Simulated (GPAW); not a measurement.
# Li K ELNES/XANES of N on a O site in Li3BrO from DFT, part 2 of 2

What would an atomic-resolution core-loss or X-ray measurement see at and around this defect? System: N on a O site in Li3BrO.

GPAW 26.7.0; X-ray absorption from dipole matrix elements to empty bands, plane-wave PAW PBE.

So far. Step 3 (The field without a hole): The mesh shows no gap, so the system is treated as a metal and the core electron is put at the Fermi level (neutral cell).

### Step 6. Spectrum with XCH, Li atom 19

The holes are 7.0 Å apart. In GPAW the data set carries the hole's charge, so charge=0 means a charged cell and charge=-1 a neutral one. The excited electron is kept in the cell, where it fills the lowest empty states and screens the hole. After the field has converged, empty bands are computed with the density fixed and the dipole matrix elements are summed.

The absorber has 2 O at 2.03 Å (linear; 4.5 Å from the defect atom).

Contents of xas.py:

```python
import numpy as np
from ase import Atoms
from ase.parallel import parprint, paropen
from gpaw import GPAW, PW, FermiDirac, Mixer, MixerDif, setup_paths
from gpaw.test import gen
setup_paths.insert(0, '.')
gen('Li', name='fch1s', xcname='PBE', corehole=(1, 0, 1), write_xml=True)
from gpaw.mpi import world
world.barrier()

atoms = Atoms('Br4NO3Li12',
    cell=[[4.056, 4.056, 4.056],
     [-4.056, 4.056, -4.056],
     [-4.056, 4.056, 4.056]],
    scaled_positions=[[0.5, 0, 0],
     [0, 0.5, 0],
     [0.5, 0.5, 0.5],
     [0, 0, 0.5],
     [0, 0, 0],
     [0.5, 0.5, 0],
     [0, 0.5, 0.5],
     [0.5, 0, 0.5],
     [0, 0.7432845, 0.2567155],
     [0.5, 0.25, 0.25],
     [0, 0.2567155, 0.7432845],
     [0.5, 0.75, 0.75],
     [0.2567155, 0.2567155, 0],
     [0.7432845, 0.7432845, 0],
     [0.25, 0.75, 0.5],
     [0.75, 0.25, 0.5],
     [0.2567155, 0, 0.7432845],
     [0.75, 0.5, 0.75],
     [0.25, 0.5, 0.25],
     [0.7432845, 0, 0.2567155]],
    magmoms=[0.0, 0.0, 0.0, 0.0, 0.5, 0.0, 0.0, 0.0, 0.0, 0.0, 0.0, 0.0, 0.0, 0.0, 0.0, 0.0, 0.0, 0.0, 0.0, 0.0],
    pbc=True)
atoms.calc = calc = GPAW(legacy_gpaw=True, mode=PW(450, force_complex_dtype=True), xc='PBE', setups={18: 'fch1s'},
    kpts={'size': (4, 4, 4), 'gamma': True}, occupations=FermiDirac(0.1),
    charge=-1, mixer=MixerDif(0.05, 8, 50), maxiter=150,
    convergence={'density': 0.0001, 'eigenstates': 1e-6}, txt='scf.txt')
energy = atoms.get_potential_energy() + calc.get_reference_energy()
ef = calc.get_fermi_level()
out = dict(energy=energy, fermi=ef, forces=atoms.get_forces().tolist(), magmoms=atoms.get_magnetic_moments().tolist())
parprint(f'all-electron energy {energy:.4f} eV, Fermi level {ef:.4f} eV')
ev = np.array([[calc.get_eigenvalues(k, s) for k in range(len(calc.get_ibz_k_points()))] for s in range(calc.get_number_of_spins())])
out['homo'], out['lumo'], out['counts'] = ev[ev < ef].max(), ev[ev > ef].min(), sorted(set((ev < ef).sum((0, 2)).tolist()))
out['filled'] = (ev[:, 0] < ef).sum(1).tolist()

from ase.units import Ha
from gpaw.xas import dipole_matrix_elements
nb = int(calc.get_number_of_electrons() / 2) + 126
top, nb = nb, nb + 8 + nb // 12
nscf = calc.fixed_density(kpts={'size': (5, 5, 5), 'gamma': True}, nbands=nb,
    convergence={'bands': top, 'eigenstates': 5e-3}, maxiter=60, txt='nscf.txt')
cell = atoms.cell.array
ops = [cell.T @ U.T @ np.linalg.inv(cell.T) for U in nscf.wfs.kd.symmetry.op_scc]
E = np.arange(-6, 28, 0.1)
fwhm = np.interp(E, [4, 25], [0.9, 3.5])
Y, X, zero, highest = 0, 0, 1e9, 1e9
for spin in range(nscf.get_number_of_spins()):
    wfs = nscf.wfs
    mine = wfs.bd.get_slice()  # this rank's bands
    A = dipole_matrix_elements(wfs.setups[18])
    eps = np.zeros((wfs.kd.nibzkpts, nb))
    d = np.zeros((3, A.shape[1], wfs.kd.nibzkpts, nb), complex)
    for kpt in wfs.kpt_u:
        if kpt.s == spin and 18 in kpt.P_ani:
            eps[kpt.k, mine] = kpt.eps_n * Ha
            d[:, :, kpt.k, mine] = (kpt.weight * wfs.nspins / 2) ** 0.5 * np.inner(A, kpt.P_ani[18])
    world.sum(eps)
    world.sum(d)
    T = np.einsum('amkn,bmkn->abkn', d, d.conj()).real
    T = sum(np.einsum('ai,ijkn,bj->abkn', R, T, R) for R in ops) / len(ops)
    empty = eps > ef
    zero, highest = min(zero, eps[empty].min()), min(highest, eps[:, top - 1].min())
    lines = [(eps, T, empty)] if spin == 0 else lines + [(eps, T, empty)]
for eps, T, empty in lines:
    f = np.einsum('aakn->akn', T).reshape(3, -1)
    x = eps.ravel() - zero
    w = np.interp(x, E, fwhm) / 2.35482
    g = np.exp(-0.5 * ((E[:, None] - x) / w) ** 2) / (w * (2 * np.pi) ** 0.5)
    Y = Y + (f * empty.ravel()) @ g.T
    X = X + (f * ~empty.ravel()) @ g.T
out.update(E=E.round(2).tolist(), xas=Y.tolist(), xes=X.tolist(), zero=zero, valid=highest - zero, nk=len(eps), nb=nb)
for i in range(0, len(E), 10):
    parprint(f'{E[i]:7.2f}', *(f'{v:10.3e}' for v in Y[:, i]))
import json
with paropen('out.json', 'w') as f:
    json.dump(out, f)
```

The run is started by

```bash
$ OMP_NUM_THREADS=1 mpirun -n 4 gpaw python xas.py
```

Numbers of over 12 decimals in the logs are rounded to 6 here.

The log of the run:

```text
Input parameters:
  charge: -1
  convergence: {density: 0.0001,
                eigenstates: 1e-06}
  kpts: {gamma: True,
         size: (4, 4, 4)}
  maxiter: 150
  mixer: {backend: pulay,
          beta: 0.05,
          method: difference,
          nmaxold: 8,
          weight: 50}
  mode: {ecut: 450.000000,
         force_complex_dtype: True,
         name: pw}
  occupations: {fixmagmom: False,
                name: fermi-dirac,
                width: 0.1}
  setups: {18: fch1s}
  xc: PBE

Initialize ...

[... PAW data sets ...]

Reference energy: -293578.316331  # eV

Spin-polarized calculation.
Initial magnetic moment: 0.500000

[... convergence settings ...]
Symmetries present (total): 8
  [... symmetry matrices ...]

64 k-points: 4 x 4 x 4 Monkhorst-Pack grid + [1/8,1/8,1/8]
13 k-points in the irreducible part of the Brillouin zone
       k-points in crystal coordinates                weights
   0:     0.00000000    0.00000000    0.00000000          1/64
   1:     0.25000000   -0.25000000   -0.25000000          2/64
   2:     0.25000000    0.00000000    0.00000000          8/64
   3:     0.25000000    0.00000000    0.25000000          4/64
   4:     0.25000000    0.25000000   -0.25000000          2/64
   5:     0.25000000    0.25000000    0.25000000          4/64
   6:     0.50000000    0.00000000    0.50000000          2/64
   7:     0.50000000    0.25000000   -0.25000000         16/64
   8:     0.50000000    0.25000000    0.00000000          8/64
   9:     0.50000000    0.25000000    0.50000000          4/64
          ...
  12:     0.50000000    0.50000000    0.50000000          1/64

Wave functions: Plane wave expansion
  Cutoff energy: 450.000 eV
  Number of coefficients (min, max): 5738, 5828
  Pulay-stress correction: 0.000000 eV/Ang^3 (de/decut=0.000000)
  Using FFTW library
  Wavefunction extrapolation:
    Improved wavefunction reuse through dual PAW basis

Occupation numbers: Fermi-Dirac:
  width: 0.1000  # eV

Eigensolver
   Davidson(niter=2)

Densities:
  Coarse grid: 35*35*35 grid
  Fine grid: 70*70*70 grid
  Total Charge: 0.000000

Density mixing:
  Method: difference
  Backend: pulay
  Linear mixing parameter: 0.05
  old densities: 8
  Width of damping distribution: 1.1
  Damping of long wavelength oscillations: 50

[... Hamiltonian set-up ...]
Number of atoms: 20
Number of atomic orbitals: 80
Number of bands in calculation: 43
Number of valence electrons: 64
Bands to converge: occupied

... initialized

Initializing position-dependent things.

Density initialized from atomic densities
Creating initial wave functions:
  43 bands from LCAO basis set

                 Li
                     Li
            Li Li   O   Li
                Br
         Li         Li
             Br        Br
           Li        Li
         O    Li    O
                  Li
         Li      N
             Br

Atomic positions and initial magnetic moments

Positions:
   0 Br     2.028000    2.028000    2.028000    ( 0.0000,  0.0000,  0.0000)
   1 Br    -2.028000    2.028000   -2.028000    ( 0.0000,  0.0000,  0.0000)
   2 Br    -2.028000    6.084000    2.028000    ( 0.0000,  0.0000,  0.0000)
   3 Br    -2.028000    2.028000    2.028000    ( 0.0000,  0.0000,  0.0000)
   4 N      0.000000    0.000000    0.000000    ( 0.0000,  0.0000,  0.5000)
   5 O      0.000000    4.056000    0.000000    ( 0.0000,  0.0000,  0.0000)
   6 O     -4.056000    4.056000    0.000000    ( 0.0000,  0.0000,  0.0000)
[...]
17 Li    -2.028000    8.112000    4.056000    ( 0.0000,  0.0000,  0.0000)
  18 Li    -2.028000    4.056000    0.000000    ( 0.0000,  0.0000,  0.0000)
  19 Li     1.973524    4.056000    4.056000    ( 0.0000,  0.0000,  0.0000)

Unit cell:
           periodic     x           y           z      points  spacing
  1. axis:    yes    4.056000    4.056000    4.056000    35     0.1639
[...]
iter:  32   -90.475929c  -6.26c -3.71    -0.1011
iter:  33   -90.476053c  -6.44c -4.19c   -0.1027

Converged after 33 iterations.

Dipole moment: (-0.000000, -0.276949, -0.276949) |e|*Ang

Total magnetic moment: (0.000000, 0.000000, -0.102704)
Local magnetic moments:
   0 Br ( 0.000000,  0.000000,  0.005203)
   1 Br ( 0.000000,  0.000000,  0.005203)
   2 Br ( 0.000000,  0.000000,  0.005203)
   3 Br ( 0.000000,  0.000000,  0.005203)
   4 N  ( 0.000000,  0.000000,  0.005534)
   5 O  ( 0.000000,  0.000000,  0.020381)
   6 O  ( 0.000000,  0.000000,  0.020381)
   7 O  ( 0.000000,  0.000000, -0.000122)
   8 Li ( 0.000000,  0.000000, -0.000425)
   9 Li ( 0.000000,  0.000000, -0.000610)
  10 Li ( 0.000000,  0.000000, -0.000425)
  11 Li ( 0.000000,  0.000000, -0.000610)
  12 Li ( 0.000000,  0.000000, -0.000425)
  13 Li ( 0.000000,  0.000000, -0.000425)
  14 Li ( 0.000000,  0.000000, -0.000610)
  15 Li ( 0.000000,  0.000000, -0.000610)
  16 Li ( 0.000000,  0.000000, -0.000042)
  17 Li ( 0.000000,  0.000000, -0.002050)
  18 Li ( 0.000000,  0.000000, -0.090700)
  19 Li ( 0.000000,  0.000000, -0.000042)

Energy contributions relative to reference atoms: (reference = -293578.316331)

Kinetic:        +69.528772
Potential:      -66.904132
External:        +0.000000
XC:             -92.777113
Entropy (-ST):   -0.067262
Local:           -0.289949
SIC:             +0.000000
--------------------------
Free energy:    -90.509684
Extrapolated:   -90.476053

Spin contamination: 0.399394 electrons
Showing only first 2 kpts
                      Up                     Down
 Kpt  Band  Eigenvalues  Occupancy  Eigenvalues  Occupancy
  0    30      4.87107    0.87764      4.87359    0.87491
  0    31      4.90070    0.84210      4.87385    0.87462
  0    32      5.20303    0.20598      4.91702    0.81918
  0    33      5.53236    0.00954      4.98186    0.70316

  1    30      4.40426    0.99869      4.40822    0.99864
  1    31      4.40453    0.99869      4.40848    0.99864
  1    32      5.95306    0.00014      5.45228    0.02100
  1    33      6.19339    0.00001      5.57077    0.00652

Fermi level: 5.06810

No gap
No difference between direct/indirect transitions

Forces in eV/Ang:
  0 Br   -0.00000   -0.24573    0.24573
  1 Br   -0.00000    0.24573    0.24573
  2 Br   -0.00000   -0.24573   -0.24573
  3 Br    0.00000    0.24573   -0.24573
  4 N     0.00000    0.00000    0.00000
  5 O    -2.17874    0.00000    0.00000
  6 O     2.17874    0.00000    0.00000
[...]
17 Li    0.00000   -0.00000    0.00000
 18 Li    0.00000    0.00000    0.00000
 19 Li    0.66715    0.00000    0.00000
Scalar-relativistic atomic PBE calculation for Li (Lithium, Z=3)
Core hole in 1s state (1s occupation: 1.0)
300 radial gridpoints.
|------------------------------------------------|
|------------------------------------------------|
[... the atom generator's iteration count ...]

Energy contributions:
-------------------------
Kinetic:       +4.912696
XC:            -0.957647
Potential:     -8.893459
-------------------------
Total:         -4.938410

state      eigenvalue         ekin         rmax
-----------------------------------------------
1s^1.0 :    -3.159779     4.281063        0.337
2s^1.0 :    -0.455748     0.631633        2.136
2p^0.0 :    -0.371637     0.561325        1.929
-----------------------------------------------
(units: Bohr and Hartree)

Generating PAW setup
Kinetic energy of the core from tauc = 4.281643
Cutoffs:
rc(s)=2.000
rc(p)=2.000
rc(d)=2.000
rc(vbar)=1.800
rc(comp)=2.000
rc(nct)=2.000

Kinetic energy of the core states: 4.281063
Charge: 1.0
Core electrons: 1.0
Valence electrons: 1.0
Pseudo-core charge: 0.037699
Shape function alpha=2.500
Pseudo-electron charge 1.065086
state    eigenvalue         norm
--------------------------------
2s(1) :    -0.455748     1.027388
*s    :     0.544252
2p(0) :    -0.371637     0.945749
*p    :     0.628363
*d    :     0.000000
--------------------------------

Diagonalizing with gridspacing h=0.050

state   all-electron     PAW
-------------------------------
2s:      -0.455748    -0.455768
2p:      -0.371637    -0.371747
*d:                   -0.094387
*f:                   -0.020949
-------------------------------
all-electron energy -293668.7924 eV, Fermi level 5.0681 eV
  -6.00  1.451e-61  1.913e-58  1.913e-58
  -5.00  8.461e-45  4.887e-42  4.887e-42
  -4.00  5.563e-31  1.501e-28  1.501e-28
  -3.00  4.368e-20  5.939e-18  5.939e-18
  -2.00  4.469e-12  3.283e-10  3.283e-10
  -1.00  6.719e-07  3.008e-05  3.008e-05
  -0.00  2.054e-04  7.735e-03  7.735e-03
[...]
25.00  2.039e-03  3.160e-03  3.160e-03
  26.00  1.829e-03  3.626e-03  3.626e-03
  27.00  1.696e-03  3.771e-03  3.771e-03
```

It took 4.6 min on 4 MPI ranks of Arm Neoverse V2, shared host; peak memory 0.71 GiB; 18 min of CPU time.

The Li K spectrum, Li atom 19, excited-electron core hole (neutral cell) (energy from the lowest empty level; intensity scaled to a mean of 1 over the first 20 eV):

```
E (eV)  isotropic  ε ∥ x  ε ∥ y
  -2.0       0.00   0.00   0.00
  -1.4       0.00   0.00   0.00
  -0.8       0.02   0.00   0.02
  -0.2       0.46   0.02   0.67
   0.4       2.16   0.08   3.20
   1.0       3.00   0.10   4.45
   1.6       1.81   0.17   2.63
   2.2       1.02   0.84   1.12
   2.8       1.03   1.58   0.75
   3.4       1.30   1.17   1.36
   4.0       0.98   0.53   1.20
   4.6       0.67   0.50   0.75
   5.2       0.79   0.84   0.76
   5.8       1.08   1.77   0.74
   6.4       1.43   3.31   0.50
   7.0       1.76   4.05   0.62
   7.6       1.66   3.08   0.95
   8.2       1.21   1.91   0.86
   8.8       0.93   1.59   0.60
   9.4       0.98   1.79   0.58
  10.0       1.05   1.82   0.67
  10.6       0.97   1.47   0.73
  11.2       0.81   1.01   0.71
  11.8       0.68   0.68   0.67
  12.4       0.60   0.48   0.66
  13.0       0.58   0.37   0.69
  13.6       0.63   0.36   0.76
  14.2       0.73   0.40   0.89
  14.8       0.84   0.44   1.03
  15.4       0.87   0.43   1.09
  16.0       0.81   0.39   1.02
  16.6       0.67   0.36   0.83
  17.2       0.53   0.34   0.62
  17.8       0.42   0.33   0.47
  18.4       0.37   0.33   0.39
  19.0       0.36   0.33   0.38
  19.6       0.37   0.32   0.39
  20.2       0.38   0.32   0.41
  20.8       0.38   0.31   0.41
  21.4       0.37   0.31   0.40
  22.0       0.37   0.31   0.39
  22.6       0.37   0.33   0.39
  23.2       0.39   0.35   0.41
  23.8       0.42   0.37   0.44
  24.4       0.45   0.37   0.49
  25.0       0.48   0.35   0.55
  25.6       0.51   0.33   0.60
```

Main maxima below 24 eV (height): 0.9 eV (3.04), 3.4 eV (1.30), 7.2 eV (1.79), 10.0 eV (1.05) and 15.3 eV (0.87). A K edge sees empty p states on the absorber.

The total-energy difference is 55.49 eV. The tabulated edge of the element is 54.7 eV. The functional leaves an error of a few eV in such absolute values.

### Step 7. Runs not followed above

These runs aren't followed: redraws of a spectrum that repeat one shown, runs with a planted fault or a state judged unsound, or a program's part that gave no sound spectrum.

| program | step | status | elapsed |
| --- | --- | --- | --- |
| GPAW | spectrum with XCH | converged | 2.3 min |
| GPAW | spectrum with XCH | converged | 3.8 min |

### Step 8. What came out

```
absorber and edge                                    : Li K, atom 19 of the ground-state input (counted from 1)
surroundings                                         : 2 O at 2.03 Å (linear; 4.5 Å from the defect atom)
highest intensity below 16 eV                        : 0.9 eV above the zero, height 3.04
photon energy of the zero (spin-polarised hole, raw) : 55.5 eV (uncertain by a few eV)
```

**Reading.** The Li K edge of atom 19, with 2 O at 2.03 Å (linear; 4.5 Å from the defect atom), has its highest intensity of the first 16 eV at 0.9 eV above the zero, near 56 eV in photon energy (uncertain by a few eV), 3.0 times the mean level of the first 20 eV (Gaussian full width 0.9 eV up to 4 eV, rising linearly to 3.5 eV at 25 eV). At the Li K edge of atom 19 polarisation matters most near 0.9 eV, where the curves differ by 4.4 on this scale. The hole lies in one spin channel, while the script sums the empty states of both and takes the lower zero; where the two channels are split, this blurs and shifts the curve. The cell shows no gap over 0.35 eV; the host's own band filling, the defect's levels or the functional may be the cause. The spins start ferromagnetically in a simple order, which needn't be the measured one; gap and edge can depend on it. In so small a cell the defects form an ordered array, and no site is far from one. Lifetime broadening is put in by hand, and intensities beyond about 20 eV depend on it and on the partial waves; weight that the partial waves miss at high energy is lost.

[Banner, clock and machine lines of the logs are left out without a mark of their own.]

[Logs are printed without paths, hosts, clocks, repeated set-up lines and the standing remarks that a program may print on its own settings, such as how far it seeks lower states.]

[Hosts, paths, dates, database ids (printed as entryN), source tags and the programs' standing remarks are cut or masked in the printed files.]

[Lists of maxima count a maximum above −3 eV only where it reaches 4 % of the highest in the window and stands out from its surroundings by 2 % of it (1.5 % where it reaches 55 %); shoulders and weaker maxima are passed over, and of the rest the first, up to two pre-edge ones and the few strongest are named.]
